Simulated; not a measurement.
# H_i (8-fold void) in SiO2 (P3_221), charge 0

Aim: the structure, spin and electronic states of H_i (8-fold void) in SiO2 (P3_221) with charge 0. The model is a cell of 72 host atoms with 1 H put in.

Main program and level: unnamed code; plane-wave PAW DFT, PBEsol, HSE06 and PBE0; relaxation and single points of a defect supercell.

This is a report of a sequence of runs, with most program output left out.

### Step 1. Starting point

The cell holds 73 atoms: 24 Si, 48 O and 1 H. Cell: a = 9.896 Å, b = 9.896 Å, c = 10.882 Å, α = 90.0°, β = 90.0°, γ = 120.0°. It derives from SiO2 (space group P3_221). Nearest the centre at fractional (1.000, 0.174, 0.417): H73 at 0.00 Å, O53 at 2.28 Å, O4 at 2.28 Å, O59 at 2.28 Å, O7 at 2.28 Å, O15 at 2.39 Å, O45 at 2.39 Å, Si11 at 2.48 Å.

Screening for the image-charge correction: ε∞ = (2.49, 2.49, 2.52), ε0 = (4.63, 4.63, 4.85), from a response run on this crystal (DFPT, PBEsol) at that run's own cell.

The cell's shortest repeat is 9.9 Å.

Spin is on, and the cell's moment is fixed at 1 μB.

### Step 2. Geometry, PBEsol

Random displacements of about 0.05 Å break the site symmetry at the start, so that the relaxation can reach a distorted minimum if there is one. Forces are taken at one point at (¼, ¼, ¼). The electron count is odd, so at least one spin is unpaired; this run locks the moment at 1 μB.

File q0_M1.relax/input.yaml:

```yaml
crystal:
  lattice:
    - [4.94823701, 0.0, 0.0]
    - [-2.4741185, 4.28529895, 0.0]
    - [0.0, 0.0, 5.44124108]
  atoms:
    - { symbol: Si, position: [0.0, 0.470263, 0.333333] }
    - { symbol: Si, position: [0.529737, 0.529737, 0.0] }
    - { symbol: Si, position: [0.470263, 0.0, 0.666667] }
    - { symbol: O, position: [0.145358, 0.732865, 0.547981] }
    - { symbol: O, position: [0.587508, 0.854642, 0.881314] }
    - { symbol: O, position: [0.267135, 0.412492, 0.214648] }
    - { symbol: O, position: [0.412492, 0.267135, 0.785352] }
    - { symbol: O, position: [0.854642, 0.587508, 0.118686] }
    - { symbol: O, position: [0.732865, 0.145358, 0.452019] }
  supercell: [2, 2, 2]
  defects:
    - { interstitial: { symbol: H, position: [1.0, 0.173757, 0.416667] } }
basis:
  ecutwfc: 420
  xc_grid: 2
hamiltonian:
  xc: pbesol
  pseudopotentials: { kind: paw, paw: { folder: soft_1 }, xc_functional: pbe }
kpoints:
  mp_grid: { grid: [1, 1, 1], shift: [0.25, 0.25, 0.25] }
magnetization:
  spin_polarized: true
  initial_magnetization: 1
  spin_locking: { lock_magnetization: hard }
scf:
  occupations: { method: fixed }
  max_iter: 60
output:
  forces: true
  charged_corrections:
    epsilon: [2.49, 2.49, 2.52]
    static_epsilon: [4.63, 4.63, 4.85]
    defect_position: [1.0, 0.17373, 0.416667]
relax:
  f_tol: 0.02
  max_steps: 60
  random_displacement: { amplitude: 0.05, seed: 1087 }
checkpoint:
  write: "../q0_M1.relax.run"
  compress: false
  write_wavefunctions: true
  write_every: 100000
```

On the command line:

```
dft run input.yaml --threads 8 --pin off --max-ram 18841MiB --backend cpu --events-out ev --progress --plain --runs-dir out
```

Elapsed: 1.7 min, on 8 threads of Arm Neoverse V2, shared host; peak memory 2.7 GiB; 13 min of CPU time.

Relaxation path:

```tsv
step	energy less that of the first step (eV)	largest force component (eV/Å)
1	0.0000	4.1257
2	-1.7867	2.4163
3	-2.8580	0.7606
4	-2.9816	0.2084
5	-3.0060	0.1686
6	-3.0108	0.0354
7	-3.0125	0.0179
8	-3.0127	0.0098
```

The atoms that moved most (Å, from the sites as typed, ahead of the random displacement, the mean shift of all atoms taken out):

```tsv
atom	dx	dy	dz	length
O53	-0.027	0.047	0.073	0.091
O4	-0.028	0.044	-0.070	0.088
O13	0.012	-0.027	0.056	0.063
O7	0.059	-0.003	0.017	0.061
O44	0.016	-0.023	-0.053	0.060
O59	-0.026	-0.051	-0.016	0.059
O17	-0.020	0.048	0.010	0.053
O58	-0.029	0.038	-0.007	0.048
```

The largest force component ends at 0.0098 eV/Å, within the tolerance of 0.02 eV/Å. The energy fell by 3.01 eV, counted from the randomly displaced start.

Neighbours of H73 at the end:

```tsv
atom	distance (Å)
O59	2.337
O7	2.338
O4	2.360
O53	2.365
O15	2.423
O45	2.423
Si39	2.472
Si11	2.472
```

### Step 3. Relaxing the atoms, HSE06

A change of functional changes the forces, most of all where a carrier localises, so the structure is relaxed again under HSE06.

The sampling is now the zone centre alone.

File q0_M1.hrelax/input.yaml:

```yaml
crystal:
  checkpoint: "../q0_M1.relax.run"
  host: checkpoint
basis:
  ecutwfc: 420
  xc_grid: 2
hamiltonian:
  xc: hse06
  pseudopotentials: { kind: paw, paw: { folder: soft_1 } }
kpoints:
  mp_grid: { grid: [1, 1, 1] }
magnetization:
  spin_polarized: true
  initial_magnetization: 1
  spin_locking: { lock_magnetization: hard }
scf:
  occupations: { method: fixed }
  max_iter: 60
output:
  forces: true
  charged_corrections:
    epsilon: [2.49, 2.49, 2.52]
    static_epsilon: [4.63, 4.63, 4.85]
    defect_position: [1.0, 0.17373, 0.416667]
relax:
  f_tol: 0.03
  max_steps: 40
  escape_saddle: false
checkpoint:
  read: "../q0_M1.relax.run"
  write: "../q0_M1.hrelax.run"
  compress: false
  write_wavefunctions: true
  write_every: 100000
```

Run time: 11 min. Hardware: 8 threads; peak memory 2.6 GiB.

Step by step:

```tsv
step	energy less that of the first step (eV)	largest force component (eV/Å)
1	0.0000	0.2352
2	-0.0635	0.1764
3	-0.1922	0.0277
4	-0.1922	0.0273
5	-0.1883	0.1544
6	-0.1932	0.0378
7	-0.1936	0.0035
8	-0.1936	0.0035
```

Relaxation step 5 was tried and not accepted.

The atoms that moved most (Å):

```tsv
atom	dx	dy	dz	length
O59	-0.001	-0.044	-0.043	0.062
O36	0.016	0.040	0.044	0.061
O7	0.037	-0.021	0.042	0.060
O42	-0.040	0.008	-0.041	0.058
O31	0.021	0.036	-0.039	0.057
O67	0.023	0.038	-0.035	0.057
O61	0.022	-0.037	0.036	0.056
O23	0.018	-0.039	-0.035	0.055
```

The largest force component ends at 0.0035 eV/Å, within the tolerance of 0.03 eV/Å. The energy fell by 0.19 eV.

Neighbours of H73 at the end:

```tsv
atom	distance (Å)
O59	2.346
O7	2.346
O45	2.395
O15	2.396
O53	2.400
O4	2.400
Si39	2.479
Si11	2.479
```

### Step 4. Levels and charges at this geometry

This run also reports how far each state near the gap is spread, and the spin density at the nuclei.

File q0_M1.hyb/input.yaml:

```yaml
crystal:
  checkpoint: "../q0_M1.hrelax.run"
  host: checkpoint
basis:
  ecutwfc: 420
  xc_grid: 2
hamiltonian:
  xc: hse06
  pseudopotentials: { kind: paw, paw: { folder: soft_1 } }
kpoints:
  mp_grid: { grid: [1, 1, 1] }
magnetization:
  spin_polarized: true
  initial_magnetization: 1
  spin_locking: { lock_magnetization: hard }
scf:
  occupations: { method: fixed }
  max_iter: 60
output:
  forces: true
  charged_corrections:
    epsilon: [2.49, 2.49, 2.52]
    static_epsilon: [4.63, 4.63, 4.85]
    defect_position: [1.0, 0.17373, 0.416667]
  eigenvalues: true
  eigenstates: { localisation: true }
  populations: true
  efg: {}
  write_density: true
  write_potential: true
  volumetric_format: npy
checkpoint:
  read: "../q0_M1.hrelax.run"
  write: "../q0_M1.hyb.run"
  compress: false
  write_wavefunctions: false
  write_every: 100000
```

Wall time 90 s (8 threads); peak memory 2.5 GiB.

From eigenstates.tsv, first k-point; energies on the run's zero. The participation number counts the atoms that a state is spread over, of 73; bands count from 0.

```tsv
spin	band	energy (eV)	occupation	participation	largest share on	share
down	186	0.834	1.00	36.8	O27	0.04
down	187	0.844	1.00	38.0	O5	0.04
down	188	0.896	1.00	50.5	O6	0.03
down	189	0.986	1.00	40.7	O22	0.04
down	190	0.994	1.00	38.2	O17	0.05
down	191	0.997	1.00	39.8	O23	0.04
down	192	7.860	0.00	3.3	H73	0.54
down	193	9.118	0.00	33.6	H73	0.14
down	194	10.757	0.00	60.3	O6	0.02
down	195	10.887	0.00	55.5	O23	0.03
down	196	11.093	0.00	67.1	O7	0.02
up	187	0.829	1.00	41.1	O25	0.04
up	188	0.886	1.00	49.3	O24	0.03
up	189	0.973	1.00	40.0	O22	0.04
up	190	0.975	1.00	40.0	O17	0.04
up	191	0.991	1.00	39.9	O23	0.04
up	192	2.560	1.00	2.4	H73	0.63
up	193	8.887	0.00	67.3	O32	0.02
up	194	10.748	0.00	60.4	O6	0.02
up	195	10.863	0.00	57.4	O23	0.03
up	196	11.064	0.00	65.4	O7	0.03
up	197	11.127	0.00	52.9	O35	0.03
```

Under HSE06 at the zone centre alone, the highest filled state is spin up, spread over 2 of 73 atoms, and the lowest empty one, 5.30 eV above it, is spin down, spread over 3 of 73 atoms.

Löwdin populations of the atoms near the centre, and their excess over far atoms of the same element, which can also hold differences between inequivalent host sites (the log counts sites from 0):

```tsv
atom	distance from the centre (Å)	electrons	excess
H73	0.04	0.985	-
O4	2.37	6.785	-0.004
O59	2.37	6.787	-0.002
O7	2.37	6.787	-0.002
O53	2.37	6.785	-0.004
O45	2.39	6.784	-0.005
O15	2.41	6.784	-0.005
Si39	2.48	2.222	0.020
```

The largest moments in the atoms' spheres: H73 0.74, O45 0.02, O15 0.02, O59 0.02, O7 0.02, O53 0.02 μB.

Contact couplings A = (2/3) μ0 ge μB gN μN ρs / (2S h), for each element's most abundant magnetic isotope:

```tsv
atom	isotope	distance from the centre (Å)	contact spin density (e/Å³)	A (MHz)
H73	1H	0.04	2.21	1467.0
O59	17O	2.37	0.313	-28.1
O7	17O	2.37	0.313	-28.1
O53	17O	2.37	0.158	-14.2
O4	17O	2.37	0.158	-14.2
O45	17O	2.39	0.121	-10.9
O15	17O	2.41	0.121	-10.9
Si39	29Si	2.48	-0.0306	4.0
Si11	29Si	2.49	-0.0306	4.0
Si3	29Si	3.68	0.0192	-2.5
```

Spin density in the ac plane at fractional y = 0.174, through the centre, with atoms of O and H within 0.45 Å of it.

Ten even steps from '0' (-0.02 × 1e-1 e/Å³) to '9' (9.87 × 1e-1 e/Å³), each cell a mean:
```
0000000000000000000000000000
0000000000000000000000000000
0000000000000000000000000000
0000000000000000000000000000
0000000000000000000000000000
0000000000000000000000000000
0000000000000000000000000000
0000000000000000000000000000
0000000000000000000000000000
0000000000000000000000000000
0000000000000000000000000000
0000000000000000000000000000
2100000000000000000000000001
9410000000000000000000000015
5200000000000000000000000013
1000000000000000000000000000
0000000000000000000000000000
0000000000000000000000000000
0000000000000000000000000000
0000000000000000000000000000
0000000000000000000000000000
0000000000000000000000000000
0000000000000000000000000000
0000000000000000000000000000
```
Columns run along a (9.9 Å), rows up along c (10.9 Å). Atoms in or near the plane, at fractional coordinates: O at (0.13, 0.11), O at (0.21, 0.40), O at (0.14, 0.61), O at (0.21, 0.90), O at (0.63, 0.10), O at (0.71, 0.40), O at (0.63, 0.61), O at (0.71, 0.89), H at (0.00, 0.42).

Electrostatic potential energy in the ac plane at fractional y = 0.174, through the centre, with atoms of O and H within 0.45 Å of it. With pseudopotentials it is smooth inside the atoms' cores, unlike the true potential.

Ten even steps from '_' (-30 eV) to '@' (10 eV), each cell a mean:
```
@@@@@@%%##++--++##@@@@@@@@@@@@@@@@%%##++--++##%%@@@@@@@@
@@@@@@@@%%--..::##@@@@@@@@@@@@@@@@@@%%==..::##@@@@@@@@@@
@@@@@@@@%%::__..**@@@@@@@@@@@@@@@@@@%%::____**@@@@@@@@@@
@@@@@@@@@@##++**%%@@@@@@@@@@@@@@@@@@@@##==++%%@@@@@@@@@@
@@@@@@@@@@@@@@@@@@@@@@@@@@@@@@@@@@@@@@@@@@@@@@@@@@@@@@@@
%%%%@@@@@@@@@@@@@@@@@@%%%%%%%%%%@@@@@@@@@@@@@@@@@@%%%%##
==##%%@@@@@@@@@@@@@@%%**==--++##%%@@@@@@@@@@@@@@%%**==--
..++####%%@@@@@@@@@@%%++____..++##%%@@@@@@@@@@@@%%++____
::++::..--%%@@@@@@@@%%**::__--++::..--%%@@@@@@@@%%**::__
####..__..##%%%%@@@@%%%%****##**..__..##%%%%@@@@%%%%****
@@@@##++********%%@@@@@@@@%%@@@@**==++******%%@@@@@@@@%%
@@@@@@%%##==--==##%%@@@@@@@@@@@@@@%%##==--==##%%@@@@@@@@
%%%%@@%%##++==++##@@@@@@@@@@@@@@@@%%##++==++##@@@@@@@@%%
..**@@@@%%==__..**@@@@@@@@@@@@@@@@@@%%--__..##@@@@@@%%==
==##@@@@@@==____++@@@@@@@@@@@@@@@@@@%%--__..**@@@@@@@@**
@@@@@@@@@@%%****%%@@@@@@@@@@@@@@@@@@@@%%****%%@@@@@@@@@@
@@@@@@@@@@@@@@@@@@@@@@@@@@@@@@@@@@@@@@@@@@@@@@@@@@@@@@@@
%%%%@@@@@@@@@@@@@@@@@@%%%%##%%%%@@@@@@@@@@@@@@@@@@%%%%%%
++##%%@@@@@@@@@@@@@@%%**==--==##%%@@@@@@@@@@@@@@%%**==--
..++##%%@@@@@@@@@@@@%%++______++##%%@@@@@@@@@@@@%%==____
::++::__--%%@@@@@@@@%%++..__..++::..--%%@@@@@@@@%%++..__
****..__..**%%%%@@@@%%%%**++****..____**%%%%@@@@%%##**++
@@%%**==++******%%@@@@@@%%%%@@%%**--==****##%%@@@@@@%%%%
@@@@@@%%##==::==##%%@@@@@@@@@@@@@@%%##==--==##%%@@@@@@@@
```
Columns run along a (9.9 Å; values clipped at the 3rd and 97th percentile), rows up along c (10.9 Å). Atoms in or near the plane, at fractional coordinates: O at (0.13, 0.11), O at (0.21, 0.40), O at (0.14, 0.61), O at (0.21, 0.90), O at (0.63, 0.10), O at (0.71, 0.40), O at (0.63, 0.61), O at (0.71, 0.89), H at (0.00, 0.42).

Valence density in the ac plane at fractional y = 0.174, through the centre, with atoms of O and H within 0.45 Å of it. It is the smooth field of the valence electrons, not physical close to the nuclei.

Values in e/Å³, 13 rows by 16 columns, each cell a mean:
```
0.0 0.1 0.4 1.6 1.0 0.2 0.0 0.0 0.0 0.1 0.4 1.4 1.0 0.2 0.0 0.0
0.0 0.0 0.5 2.9 1.8 0.2 0.0 0.0 0.0 0.0 0.6 2.9 1.9 0.2 0.0 0.0
0.1 0.0 0.1 0.2 0.2 0.1 0.2 0.2 0.1 0.0 0.1 0.3 0.2 0.1 0.2 0.2
0.2 0.1 0.1 0.0 0.0 0.2 0.8 0.7 0.2 0.1 0.1 0.0 0.0 0.2 0.7 0.7
0.5 2.0 2.1 0.3 0.1 0.1 0.3 0.3 0.5 2.1 1.9 0.3 0.1 0.1 0.3 0.3
0.3 1.8 2.0 0.4 0.1 0.2 0.2 0.1 0.4 2.0 2.1 0.4 0.2 0.2 0.2 0.1
0.2 0.2 0.3 0.6 0.5 0.2 0.1 0.0 0.0 0.1 0.3 0.6 0.4 0.2 0.1 0.1
0.7 0.2 0.5 2.7 2.3 0.3 0.0 0.0 0.0 0.0 0.6 3.0 2.0 0.3 0.1 0.4
0.1 0.1 0.2 0.9 0.8 0.2 0.1 0.1 0.0 0.0 0.2 1.0 0.7 0.2 0.1 0.1
0.1 0.0 0.0 0.0 0.1 0.1 0.4 0.4 0.1 0.0 0.0 0.0 0.1 0.2 0.5 0.4
0.3 0.7 0.6 0.1 0.0 0.1 0.5 0.5 0.3 0.6 0.5 0.1 0.0 0.2 0.6 0.5
0.6 3.4 3.4 0.5 0.1 0.2 0.3 0.2 0.6 3.3 3.4 0.5 0.1 0.2 0.3 0.2
0.1 0.6 0.8 0.3 0.2 0.2 0.2 0.1 0.2 0.7 0.9 0.3 0.2 0.2 0.2 0.1
```
Columns run along a (9.9 Å), rows up along c (10.9 Å). Atoms in or near the plane, at fractional coordinates: O at (0.13, 0.11), O at (0.21, 0.40), O at (0.14, 0.61), O at (0.21, 0.90), O at (0.63, 0.10), O at (0.71, 0.40), O at (0.63, 0.61), O at (0.71, 0.89), H at (0.00, 0.42).

### Step 5. Single point on the relaxed structure

The energy is taken again at one point at (¼, ¼, ¼), on the same structure.

The sampling is now one point at (¼, ¼, ¼).

q0_M1.hybq/input.yaml, as its differences from q0_M1.hyb/input.yaml of step 4:

```diff
@@ -10,3 +10,3 @@
 kpoints:
-  mp_grid: { grid: [1, 1, 1] }
+  mp_grid: { grid: [1, 1, 1], shift: [0.25, 0.25, 0.25] }
 magnetization:
@@ -25,11 +25,5 @@
   eigenvalues: true
-  eigenstates: { localisation: true }
-  populations: true
-  efg: {}
-  write_density: true
-  write_potential: true
-  volumetric_format: npy
 checkpoint:
   read: "../q0_M1.hrelax.run"
-  write: "../q0_M1.hyb.run"
+  write: "../q0_M1.hybq.run"
   compress: false
```

Run time: 5.1 min. Hardware: 8 threads; peak memory 4.2 GiB; 39 min of CPU time.

Under HSE06 at one point at (¼, ¼, ¼) the largest force component on this structure is 0.02 eV/Å. Filled and empty levels lie 5.43 eV apart.

The largest moments in the atoms' spheres: H73 0.74, O45 0.02, O15 0.02, O59 0.02, O7 0.02, O4 0.02 μB.

### Step 6. Single point on the relaxed structure, PBE0

PBE0 on the same structure is run to see how far the result rests on the functional; the sampling changes too, to the zone centre alone, so differences hold both changes.

The sampling is now the zone centre alone.

q0_M1.hyb2/input.yaml, as its differences from q0_M1.hybq/input.yaml of step 5:

```diff
@@ -7,6 +7,6 @@
 hamiltonian:
-  xc: hse06
+  xc: pbe0
   pseudopotentials: { kind: paw, paw: { folder: soft_1 } }
 kpoints:
-  mp_grid: { grid: [1, 1, 1], shift: [0.25, 0.25, 0.25] }
+  mp_grid: { grid: [1, 1, 1] }
 magnetization:
@@ -27,3 +27,3 @@
   read: "../q0_M1.hrelax.run"
-  write: "../q0_M1.hybq.run"
+  write: "../q0_M1.hyb2.run"
   compress: false
```

Elapsed: 1.8 min, on 8 threads; peak memory 2.5 GiB; 13 min of CPU time.

Under PBE0 at the zone centre alone the largest force component on this structure is 0.01 eV/Å. Filled and empty levels lie 6.07 eV apart, against 5.30 eV under HSE06 at the same k-points.

The largest moments in the atoms' spheres: H73 0.74, O45 0.02, O15 0.02, O59 0.02, O7 0.02, O53 0.02 μB.

### Step 7. Outcome

| Item | Value |
| --- | --- |
| charge | 0 |
| total moment | 1.00 μB, locked in the input |
| energy gained in the first finished relaxation of this state as set up | 3.01 eV, from the start as set up |
| largest displacement from the places given at the start (HSE06) | 0.12 Å, counted against the far atoms |
| neighbours of H73 (HSE06) | O 2.35, O 2.35, O 2.40, O 2.40, O 2.40, O 2.40 Å |
| highest filled state at the first k-point | spin up, spread over 2 of 73 atoms |
| lowest empty state at the first k-point | 5.30 eV above it, spin down, spread over 3 of 73 atoms |
| largest moment in an atom's sphere | 0.74 μB on H73, 0.0 Å from the centre |
| largest contact hyperfine coupling | 1467 MHz (1H, H73) |
| largest moment in an atom's sphere | 0.74 μB on H73, 0.0 Å from the centre |
| largest moment in an atom's sphere | 0.74 μB on H73, 0.0 Å from the centre |

At charge 0 the cell relaxes by 3.01 eV from its start (a figure that depends in part on that start) in its first finished relaxation; after the last one (HSE06) atoms stand up to 0.12 Å from the places given at the start; at the first k-point the highest filled state is spread over 2 of 73 atoms and the lowest empty one lies 5.30 eV above it. The energy fell by 3.013 eV from the randomly displaced start; against the sites as typed, O53 ends farthest off, by 0.09 Å, once the mean shift is taken out. Under HSE06, from the first step to the last the energy fell by 0.194 eV, and the largest move was 0.06 Å (O59 and 1 other atom alike). Limits: sampling at the zone centre alone can move energies of charged and open-shell states by tenths of an eV or more in cells of this size; the structures are those of HSE06.

[Logs are printed without paths, hosts, clocks, repeated set-up lines and the standing remarks that a program may print on its own settings, such as how far it seeks lower states.]

[Hosts, paths, dates, database ids (printed as entryN), source tags and the programs' standing remarks are cut or masked in the printed files.]

[A defect's name tells the site on which it was built; relaxed atoms can leave that site.]

[For some hosts the program warned that the k-mesh of the response run may be too coarse for force constants and the static dielectric constant; such warnings are not shown here.]
